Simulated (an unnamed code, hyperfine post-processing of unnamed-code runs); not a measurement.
# Fermi-contact shifts in LiMnF4

How far does Mn shift the 7Li and 19F resonances of LiMnF4 at 320 K?

Main program and level: unnamed code; DFT, PBEsol+U, plane-wave PAW, default files (PAW set soft_2), collinear spin, scalar-relativistic.

## Step 1: Set-up

Symmetry: Imma, No. 74, orthorhombic system. Conventional cell: a = 6.356 Å, b = 6.652 Å, c = 6.420 Å, α = 90.00°, β = 90.00°, γ = 90.00°. Mn has 6 F at 1.83 to 2.04 Å nearest. Nearest to F lie 2 Mn at 2.04 Å and 1 Li at 2.05 Å. Nearest to F lie 1 Mn at 1.83 Å and 2 Li at 2.10 to 2.11 Å. Nearest to Li lie 6 F at 2.05 to 2.11 Å. Farther neighbours and most contacts between anions are not listed.

The cell is a computed entry of the Materials Project; it need not be the form that is stable at ambient conditions. The atoms were relaxed beforehand at this level of theory at fixed cell, with all moments parallel.

## Step 2: All moments parallel

With all Mn moments parallel, the spin density at each nucleus is that of the fully magnetised paramagnet. A Hubbard U holds the open shell closer to the ion than the plain functional does, which changes how much spin reaches the ligands.

Input file input.yaml:

```yaml
crystal:
  lattice:
    - [-3.17799, 3.325873, 3.209895]
    - [3.17799, -3.325873, 3.209895]
    - [3.17799, 3.325873, -3.209895]
  atoms:
    - { symbol: Mn, position: [0.0, 0.5, 0.0], spin: 4.0 }
    - { symbol: Mn, position: [0.0, 0.0, 0.5], spin: 4.0 }
    - { symbol: F, position: [0.1922141894, 0.7502412654, 0.441972924] }
    - { symbol: F, position: [0.8082683414, 0.7502412654, 0.058027076] }
    - { symbol: F, position: [0.71568774, 0.7153508457, 0.4996631057] }
    - { symbol: F, position: [0.28431226, 0.2846491543, 0.5003368943] }
    - { symbol: F, position: [0.71568774, 0.2160246343, 0.0003368943] }
    - { symbol: F, position: [0.28431226, 0.7839753657, 0.9996631057] }
    - { symbol: F, position: [0.8077858106, 0.2497587346, 0.558027076] }
    - { symbol: F, position: [0.1917316586, 0.2497587346, 0.941972924] }
    - { symbol: Li, position: [0.5009495142, 0.2509495142, 0.25] }
    - { symbol: Li, position: [0.4990504858, 0.7490504858, 0.75] }
magnetization:
  spin_polarized: true
kpoints:
  mp_grid: { grid: [5, 5, 5] }
scf:
  lower_state_search: "off"
  occupations: { method: fermi_dirac, width: 0.02 }
hamiltonian:
  xc: pbesol
  hubbard: [{ species: Mn, l: d, u_eff: 3.9 }]
output:
  efg:
    contact_densities: true
    quadrupole_moments_barn: { Mn: 0.33, Li: -0.0401 }
  forces: false
  write_density: true
  write_potential: true
  elf: true
  volumetric_format: npy
```

Command:

```console
$ dft run input.yaml --threads 4 --pin off --max-ram 8192MiB --backend cpu --events-out ev --progress --plain --runs-dir out
```

Numbers of over 12 decimals in the logs are rounded to 6 here.

What it wrote:

```text
[a pick of lines, long numbers rounded; other set-up, energy and force rows are left out]
Functional definition: PBEsol
Crystal: 12 atoms, lattice volume = 135.709 Å³
Basis set: ecut = 420 eV, 2671 PW (Γ)
Symmetry: 8 space group operations
Magnetic group: BNS 74.554 (UNI 652), of the structure as read, at distance tolerance 5.1e-5 Å
k-points: 27 of 125
Functional: x = pbesol(κ = 0.804, μ = 0.123457), c = pbesol(β = 0.046)
SCF iter   1: F=—  HF=-14596.981624 eV  |F-HF|=—  |Δ(HF+E_count)|=         —  Δρ=4.55e-1 (↑1.93e-1 ↓4.55e-1)  dr2=5.91e2  dr2_m=2.37e1  M=3.710 μB ∫|m|=3.710 μB  β_m=0.30  ethr=3.10e-3  ⟨swp⟩=6.1  Hψ=12859  notcnv=0  defer=10
preconditioner: auto → Kerker (q_TF=auto, 2.557 Å⁻¹)  [metal: Δε(μ)=0.001 eV  Ē_g=15.097 eV  σ=0.020 eV  W_gap=0.01  n_scr=42 (ndim 8)  ℏωp=27.0 eV  f_vac=0.003  D(μ)=35.46/eV (n_scr^D=722)]
SCF iter   2: F=—  HF=-14556.108606 eV  |F-HF|=—  |Δ(HF+E_count)|=    4.09e1  Δρ=9.82e-2 (↑9.45e-2 ↓9.82e-2)  dr2=2.47e1  dr2_m=9.66e-1  M=8.000 μB ∫|m|=8.242 μB  β_m=0.30  ethr=3.10e-3  ⟨swp⟩=4.2  Hψ=10092  notcnv=0  defer=282
preconditioner: auto → Resta (q_TF=auto, 2.557 Å⁻¹)  ε∞=3.5  [insulator: Δε(μ)=0.119 eV  Ē_g=17.138 eV  σ=0.020 eV  W_gap=0.85  n_scr=42 (ndim 8)  ℏωp=27.0 eV  f_vac=0.000  D(μ)=0.28/eV (n_scr^D=0)  ε∞_Penn≈3.5]
SCF iter   3: F=—  HF=-14552.014917 eV  |F-HF|=—  |Δ(HF+E_count)|=    4.09e0  Δρ=5.92e-2 (↑4.72e-2 ↓5.92e-2)  dr2=6.79e0  dr2_m=6.04e-1  M=8.000 μB ∫|m|=8.306 μB  β_m=0.30  ethr=3.10e-3  ⟨swp⟩=3.7  Hψ=7383  notcnv=0  defer=357
SCF iter   4: F=—  HF=-14551.431230 eV  |F-HF|=—  |Δ(HF+E_count)|=   5.84e-1  Δρ=3.00e-2 (↑2.31e-2 ↓3.00e-2)  dr2=8.59e-1  dr2_m=4.36e-1  M=8.000 μB ∫|m|=8.369 μB  β_m=0.41  ethr=3.10e-3  ⟨swp⟩=3.0  Hψ=7084  notcnv=0  defer=398
SCF iter   5: F=—  HF=-14552.226138 eV  |F-HF|=—  |Δ(HF+E_count)|=   7.95e-1  Δρ=1.50e-2 (↑1.12e-2 ↓1.50e-2)  dr2=2.22e-1  dr2_m=1.20e-1  M=8.000 μB ∫|m|=8.358 μB  β_m=0.60  ethr=9.34e-4  ⟨swp⟩=3.0  Hψ=7034  notcnv=0  defer=410
SCF iter   6: F=—  HF=-14552.634449 eV  |F-HF|=—  |Δ(HF+E_count)|=   4.08e-1  Δρ=3.29e-3 (↑3.29e-3 ↓1.91e-3)  dr2=2.75e-2  dr2_m=1.83e-3  M=8.000 μB ∫|m|=8.320 μB  β_m=0.74  ethr=2.41e-4  ⟨swp⟩=3.0  Hψ=6274  notcnv=0  defer=410
SCF iter   7: F=—  HF=-14552.634333 eV  |F-HF|=—  |Δ(HF+E_count)|=   1.17e-4  Δρ=1.07e-3 (↑1.07e-3 ↓9.07e-4)  dr2=3.32e-3  dr2_m=1.50e-4  M=8.000 μB ∫|m|=8.311 μB  β_m=0.69  ethr=2.99e-5  ⟨swp⟩=2.9  Hψ=5404  notcnv=0  defer=413
SCF iter   8: F=—  HF=-14552.634536 eV  |F-HF|=—  |Δ(HF+E_count)|=   2.03e-4  Δρ=4.92e-4 (↑2.93e-4 ↓4.92e-4)  dr2=6.12e-4  dr2_m=6.80e-5  M=8.000 μB ∫|m|=8.307 μB  β_m=0.84  ethr=3.61e-6  ⟨swp⟩=2.0  Hψ=5343  notcnv=0  defer=419
SCF iter   9: F=—  HF=-14552.635103 eV  |F-HF|=—  |Δ(HF+E_count)|=   5.67e-4  Δρ=3.28e-4 (↑3.27e-4 ↓3.28e-4)  dr2=3.09e-4  dr2_m=1.17e-5  M=8.000 μB ∫|m|=8.304 μB  β_m=0.72  ethr=6.65e-7  ⟨swp⟩=2.0  Hψ=5292  notcnv=0  defer=419
SCF iter  10: F=—  HF=-14552.635086 eV  |F-HF|=—  |Δ(HF+E_count)|=   1.72e-5  Δρ=1.11e-4 (↑1.11e-4 ↓5.35e-5)  dr2=2.42e-5  dr2_m=1.49e-6  M=8.000 μB ∫|m|=8.302 μB  β_m=0.86  ethr=3.36e-7  ⟨swp⟩=2.0  Hψ=4794  notcnv=0  defer=419
SCF iter  11: F=—  HF=-14552.635077 eV  |F-HF|=—  |Δ(HF+E_count)|=   8.53e-6  Δρ=3.10e-5 (↑3.10e-5 ↓1.50e-5)  dr2=2.07e-6  dr2_m=1.30e-7  M=8.000 μB ∫|m|=8.302 μB  β_m=0.93  ethr=2.63e-8  ⟨swp⟩=2.1  Hψ=4522  notcnv=0  defer=419
iter 12 met the thresholds in force, and the SCF goes on: an eigenvalue changes by 0.12 meV, over its tolerance of 0.06 meV (output.eigenvalues, Limitations)
SCF iter  12: F=-14552.635078 eV  HF=-14552.635078 eV  |F-HF|=2.63e-8  |Δ(HF+E_count)|=   2.66e-7  Δρ=2.38e-6 (↑2.38e-6 ↓2.04e-6)  dr2=2.82e-8  dr2_m=1.15e-9  M=8.000 μB ∫|m|=8.302 μB  β_m=0.96  ethr=1.09e-10  ⟨swp⟩=10.1  Hψ=14822  notcnv=0
iter 13 met the thresholds in force, and the SCF goes on: an eigenvalue changes by 0.11 meV, over its tolerance of 0.06 meV (output.eigenvalues, Limitations)
SCF iter  13: F=-14552.635078 eV  HF=-14552.635078 eV  |F-HF|=1.40e-9  |Δ(HF+E_count)|=   3.09e-8  Δρ=9.95e-7 (↑8.31e-7 ↓9.95e-7)  dr2=3.99e-9  dr2_m=8.09e-11  M=8.000 μB ∫|m|=8.302 μB  β_m=1.00  ethr=3.06e-11  ⟨swp⟩=1.1  Hψ=7947  notcnv=0
SCF iter  14: F=-14552.635078 eV  HF=-14552.635078 eV  |F-HF|=3.10e-8  |Δ(HF+E_count)|=   8.13e-9  Δρ=3.06e-6 (↑3.06e-6 ↓2.14e-6)  dr2=3.21e-8  dr2_m=4.87e-10  M=8.000 μB ∫|m|=8.302 μB  ethr=4.34e-12  ⟨swp⟩=1.0  Hψ=8977  notcnv=0
SCF 1 converged in 14 iterations: F = -14552.635078 eV  dr2 = 3.21e-8
SCF converged after 14 iterations
an eigenvalue changed by more than its tolerance at an iteration that met the thresholds in force, so the SCF went on 2 times, its first undamped step at iteration 13: the last check found none over its tolerance
Magnetization: 8.0000 μB (50.0000 up, 42.0000 down)
Absolute magnetization: 8.3177 μB (∫|ρ↑−ρ↓|, with the PAW one-centre terms)
Per-site moments (μB) at R_I (Å): [(3.257407, 0.752906), (3.257407, 0.752906), (0.043187, 0.840885), (0.043187, 0.840885), (-0.00575305, 0.752906), (-0.00575305, 0.752906), (-0.00575305, 0.752906), (-0.00575305, 0.752906), (0.043187, 0.840885), (0.043187, 0.840885), (0.000995159, 0.845185), (0.000995159, 0.845185)]
Free energy (F): -14552.635078 eV
Fermi energy:    3.887868 eV
--- PAW observables at the nuclei: V_zz in 10²¹ V/m², potentials from the cell's mean, atoms counted from 1 ---
  atom   1  Mn V_zz =    +4.526073   η = 0.0853   by run symmetry: allowed   C_q = +36.1152 MHz
            electrostatic potential = -3021.505869 V   contact ρ = 87586.124089 e/Å³   contact ρ_s (e/Å³): all electrons -3.757390, valence +4.841078
  atom   2  Mn V_zz =    +4.526073   η = 0.0853   by run symmetry: allowed   C_q = +36.1152 MHz
            electrostatic potential = -3021.505869 V   contact ρ = 87586.124089 e/Å³   contact ρ_s (e/Å³): all electrons -3.757390, valence +4.841078
  atom   3  F  V_zz =    -8.569823   η = 0.4152   by run symmetry: allowed
            electrostatic potential = -734.967962 V   contact ρ = 3109.491958 e/Å³   contact ρ_s (e/Å³): all electrons +0.636101, valence +0.752105
  atom   4  F  V_zz =    -8.569823   η = 0.4152   by run symmetry: allowed
            electrostatic potential = -734.967962 V   contact ρ = 3109.491958 e/Å³   contact ρ_s (e/Å³): all electrons +0.636101, valence +0.752105
  atom   5  F  V_zz =   +12.430550   η = 0.2139   by run symmetry: allowed
            electrostatic potential = -734.932393 V   contact ρ = 3109.343071 e/Å³   contact ρ_s (e/Å³): all electrons +0.000421, valence -0.009140
  atom   6  F  V_zz =   +12.430550   η = 0.2139   by run symmetry: allowed
            electrostatic potential = -734.932393 V   contact ρ = 3109.343071 e/Å³   contact ρ_s (e/Å³): all electrons +0.000421, valence -0.009140
  atom   7  F  V_zz =   +12.430550   η = 0.2139   by run symmetry: allowed
            electrostatic potential = -734.932393 V   contact ρ = 3109.343071 e/Å³   contact ρ_s (e/Å³): all electrons +0.000421, valence -0.009140
  atom   8  F  V_zz =   +12.430550   η = 0.2139   by run symmetry: allowed
            electrostatic potential = -734.932393 V   contact ρ = 3109.343071 e/Å³   contact ρ_s (e/Å³): all electrons +0.000421, valence -0.009140
  atom   9  F  V_zz =    -8.569823   η = 0.4152   by run symmetry: allowed
            electrostatic potential = -734.967962 V   contact ρ = 3109.491958 e/Å³   contact ρ_s (e/Å³): all electrons +0.636101, valence +0.752105
  atom  10  F  V_zz =    -8.569823   η = 0.4152   by run symmetry: allowed
            electrostatic potential = -734.967962 V   contact ρ = 3109.491958 e/Å³   contact ρ_s (e/Å³): all electrons +0.636101, valence +0.752105
  atom  11  Li V_zz =    -0.047759   η = 0.2841   by run symmetry: allowed   C_q = +0.0463 MHz
            electrostatic potential = -166.866200 V   contact ρ = 92.821580 e/Å³   contact ρ_s (e/Å³): all electrons +0.006143, valence +0.006095
  atom  12  Li V_zz =    -0.047759   η = 0.2841   by run symmetry: allowed   C_q = +0.0463 MHz
            electrostatic potential = -166.866200 V   contact ρ = 92.821580 e/Å³   contact ρ_s (e/Å³): all electrons +0.006143, valence +0.006095
--- Band table (eV; the first three rows and the last of 54) ---
  k-point 0 ↑: bands = ["-77.9719", "-77.9700", "-47.0410", "-47.0391", "-46.7027", "-46.6703", "-46.6197", "-46.6145", "-38.8061", "-38.7998", "-18.9387", "-18.4136", "-18.3250", "-18.3197", "-18.1514", "-18.1486", "-18.1287", "-18.1116", "-2.9932", "-2.8957", "-2.7009", "-2.5483", "-2.5384", "-2.0330", "-1.7924", "-1.6169", "-1.5790", "-1.4831", "-1.3786", "-1.3559", "-0.4817", "-0.4249", "-0.1017", "-0.0810", "0.1 [...]
  k-point 1 ↑: bands = ["-77.9717", "-77.9702", "-47.0408", "-47.0392", "-46.6997", "-46.6735", "-46.6192", "-46.6150", "-38.8055", "-38.8004", "-18.8880", "-18.4583", "-18.3219", "-18.2958", "-18.2068", "-18.1486", "-18.1163", "-18.1086", "-2.8729", "-2.7954", "-2.6376", "-2.4741", "-2.4480", "-2.0829", "-1.9169", "-1.7622", "-1.7051", "-1.6492", "-1.5642", "-0.7277", "-0.6045", "-0.3868", "-0.0625", "0.0376", "0.10 [...]
  k-point 2 ↑: bands = ["-77.9712", "-77.9706", "-47.0403", "-47.0397", "-46.6916", "-46.6816", "-46.6179", "-46.6163", "-38.8039", "-38.8020", "-18.7549", "-18.5905", "-18.3045", "-18.2699", "-18.2241", "-18.1429", "-18.1402", "-18.1278", "-2.6211", "-2.5587", "-2.4862", "-2.3746", "-2.2592", "-2.1118", "-2.0587", "-2.0410", "-1.9617", "-1.8518", "-1.4685", "-1.0309", "-0.2444", "-0.1862", "0.0016", "0.0379", "0.180 [...]
  k-point 26 ↓: bands = ["-73.6930", "-73.6910", "-43.3842", "-43.3820", "-42.3275", "-42.2924", "-42.0780", "-42.0714", "-38.8033", "-38.7986", "-18.5630", "-18.5063", "-18.2693", "-18.2143", "-18.1805", "-18.0881", "-18.0666", "-18.0376", "-1.9009", "-1.8624", "-1.2979", "-1.2196", "-0.7014", "-0.7003", "-0.5340", "-0.4514", "-0.4135", "-0.0196", "0.0127", "0.0142", "0.0168", "0.1581", "0.2094", "0.2220", "0.4513", [...]
Occupation matrices written to <dir>
```

Wall time 12 s (4 threads of Arm Neoverse V2, shared host); peak memory 0.82 GiB.

The cell holds 8.00 μB on 2 Mn, so S = 2.00. The contact field is B = (2μ₀/3) μB ρ_s, 7.769 T for 1 e/Å³, and A_iso = γB/(2πS) sums over all ions. The valence part leaves out the polarisation of the shells that the files keep in the core (H has none; for Li and Na most or all inner electrons count as valence):

| site | atom | atoms in cell | links to Mn | field (T) | valence part (T) | A_iso (MHz) |
| --- | --- | --- | --- | --- | --- | --- |
| Li | 11 | 2 | 8 Mn through links of 129 to 131° (8) | 0.0477 | 0.0474 | 0.395 |
| F(1) | 3 | 4 | bonded to 2 Mn at 2.04 Å | 4.94 | 5.84 | 99.0 |
| F(2) | 5 | 4 | bonded to 1 Mn at 1.83 Å | 0.00327 | -0.0710 | 0.0655 |

Spin density in the ac plane of the conventional cell at fractional y = 0.250, with atoms of Mn and F and Li within 0.2 Å of it.

Ten even steps from '_' (-0.2 e/Å³) to '@' (6.3 e/Å³), each cell a mean:
```
____________________________________
____________________________________
__________..________________..______
______--**++..__________--**++..____
______==@@##..__________==@@##..____
______::--::..__________::--::..____
____________________________________
____________________________________
____________________________________
____________________________________
____________________________________
____________________________________
____________________________________
____________________________________
____________________________________
____________________________________
____________________________________
____________________________________
```
Columns run along a (6.4 Å), rows up along c (6.4 Å), edges of the conventional cell, whose origin can differ from the input's. Atoms in or near the plane, at fractional coordinates: Mn at (0.75, 0.75), Mn at (0.25, 0.75), F at (0.25, 0.47), F at (0.25, 0.03), F at (0.75, 0.47), F at (0.75, 0.03), Li at (0.00, 0.25), Li at (0.50, 0.25).

## Step 3: Spin flips

Above the ordering point the moments are not free: their couplings set the Weiss constant, which scales every shift. Reversing one ion measures these couplings, and shows at once how much of each shift that ion sends.

input.yaml: that of step 2 with these lines changed.

```diff
@@ -6,4 +6,4 @@
   atoms:
-    - { symbol: Mn, position: [0.0, 0.5, 0.0], spin: 4.0 }
-    - { symbol: Mn, position: [0.0, 0.0, 0.5], spin: 4.0 }
+    - { symbol: Mn, position: [0.0, 0.5, 0.0], spin: -3.3 }
+    - { symbol: Mn, position: [0.0, 0.0, 0.5], spin: 3.3 }
     - { symbol: F, position: [0.1922141894, 0.7502412654, 0.441972924] }
@@ -33,5 +33 @@
   forces: false
-  write_density: true
-  write_potential: true
-  elf: true
-  volumetric_format: npy
```

What it wrote:

```text
[a pick of lines, long numbers rounded; other set-up, energy and force rows are left out]
[...]
atom   1  Mn V_zz =    +4.703930   η = 0.0613   by run symmetry: allowed   C_q = +37.5344 MHz
[...]
atom   2  Mn V_zz =    +4.703026   η = 0.0613   by run symmetry: allowed   C_q = +37.5272 MHz
[...]
atom   3  F  V_zz =    -8.496266   η = 0.4871   by run symmetry: allowed
[...]
atom   4  F  V_zz =    -8.496266   η = 0.4871   by run symmetry: allowed
[...]
atom   5  F  V_zz =   +12.451003   η = 0.2128   by run symmetry: allowed
[...]
atom   6  F  V_zz =   +12.451003   η = 0.2128   by run symmetry: allowed
[...]
atom   7  F  V_zz =   +12.450493   η = 0.2128   by run symmetry: allowed
[...]
atom   8  F  V_zz =   +12.450493   η = 0.2128   by run symmetry: allowed
[...]
atom   9  F  V_zz =    -8.496266   η = 0.4871   by run symmetry: allowed
[...]
atom  10  F  V_zz =    -8.496266   η = 0.4871   by run symmetry: allowed
[...]
atom  11  Li V_zz =    -0.049757   η = 0.2787   by run symmetry: allowed   C_q = +0.0482 MHz
[...]
atom  12  Li V_zz =    -0.049757   η = 0.2787   by run symmetry: allowed   C_q = +0.0482 MHz
[...]
Occupation matrices written to <dir>
```

It took 12 s on 4 threads; peak memory 0.91 GiB; 45 s of CPU time.

The parallel state has -14552.6351 eV at zero smearing. Each flip reverses one ion with all its periodic images. It gives an energy and, by half the change of the contact field, the share of that set of ions in each shift at 320 K (ppm; atoms of one site can get unlike shares):

```
atom reversed  energy (eV)  change (meV)   Li   F(1)       F(2)
          Mn1  -14552.6045          30.6  100  10400  6.5 / 7.1
```

In mean-field theory Θ = ΔE (S + 1) / (6 S k_B): Θ = 89 K. Couplings between an ion and its own images are missing, but in this cell they lie beyond the nearest magnetic neighbours. Θ = 0 is used for the shifts.

## Step 4: Cost against result

Spin transfer to the ligands hangs on how far the functional delocalises the open shell, so other levels show how much the fields depend on it.

Contact fields (T) with all moments parallel; times on 4 threads of Arm Neoverse V2, shared host. HSE06 ran on a 4×4×4 mesh, against 5×5×5 for the first row. Each level takes the cutoff that its files ask for.

```
              level  moment (μB)   time      Li  F(1)     F(2)
PBEsol +U Mn 3.9 eV         8.00   12 s  0.0477  4.94  0.00327
             r2SCAN         8.00   21 s  0.0548  6.45    0.720
  PBEsol +U Mn 5 eV         8.00  9.9 s  0.0400  4.72  -0.0805
              HSE06         8.00   67 s  0.0435  5.40    0.327
```

## Step 5: Scaling to the paramagnet

The shift is δ = B · g μB (S + 1) / (3 k_B (T − Θ)) with g = 2; at 320 K and Θ = 0 K one tesla gives 4198 ppm. The anisotropy is a sum over point dipoles on the Mn ions, scaled alike; on atoms bound to Mn, spin in their own p shell adds an anisotropy that this leaves out.

```
site  nucleus  δ_iso (ppm)  with the calculated Θ  reduced anisotropy (ppm)  asymmetry
  Li      7Li          200                    277                      -729       0.35
F(1)      19F        20700                  28700                     -3280       0.70
F(2)      19F           14                     19                      4680       0.05
```

The reduced anisotropy is δ_zz − δ_iso, with zz the principal value farthest from δ_iso. The Weiss constant adds its own doubt: exchange couplings from semilocal functionals with a U can miss even their sign, and a Θ lower by 100 K would lower every shift by 24 %.

7Li MAS at 7.05 T (116.7 MHz), 20 kHz, 320 K; contact and dipolar shift alone, no orbital or quadrupolar part; lines under 1.5 % of the strongest are left out. NMR lines, with heights relative to the strongest:

```csv
position (ppm),label,intensity
-656.8,Li -5,3.4
-485.3,Li -4,12
-313.9,Li -3,27
-142.5,Li -2,49
28.9,Li -1,25
200.4,Li centre,51
371.8,Li +1,100
543.2,Li +2,58
714.7,Li +3,14
886.1,Li +4,3.1
```

## Step 6: Results

```yaml
spin_of_mn: 2.00
weiss_constant_mean_field_rough_not_used: 89 K
7li_contact_shift_at_320_k_theta_0_k: 200 ppm
19f_contact_shift_at_320_k_theta_0_k: 20700, 14 ppm
```

What this shows: At 320 K the Mn moments shift 7Li on Li by 200 ppm, 19F on F(1) by 20700 ppm and 19F on F(2) by 14 ppm, scaled with a pure Curie law. No measured Weiss constant is at hand, and the one from single flips is too rough to scale with, so the shifts are given for a pure Curie law; each 30 K of Θ would move them by about 9 %. The calculated Θ of 89 K would multiply them by 1.38. Over the levels shown that keep the moment, the field at Li runs from 0.0400 T (PBEsol +U Mn 5 eV) to 0.0548 T (r2SCAN); among the sites in the table it changes sign at F(2). On F(2) the levels differ even in sign, so neither size nor sign of that shift is settled. 2 further runs of this session (trial settings, or flips that did not finish) are not shown. All this holds only well above the ordering temperature and the strongest exchange, neither of which is computed. The orbital (chemical) shift and the pseudocontact shift from g anisotropy are not included. For anions bound to the magnetic ion the point-dipole anisotropy lacks the spin in their own p orbitals, and their lines are broad and relax fast. On F(2) total and valence fields differ by over a quarter of the total (by up to 23 times the total); that core part hangs on the functional and on the program's treatment of the cores, and where it exceeds the total neither size nor sign of the shift is settled. The dipole sum is for a spherical crystallite; bulk susceptibility, which broadens real lines, and quadrupolar couplings are left out.

[Logs are printed without paths, hosts, clocks, repeated set-up lines and the standing remarks that a program may print on its own settings, such as how far it seeks lower states.]

[Hosts, paths, dates, database ids (printed as entryN), source tags and the programs' standing remarks are cut or masked in the printed files.]
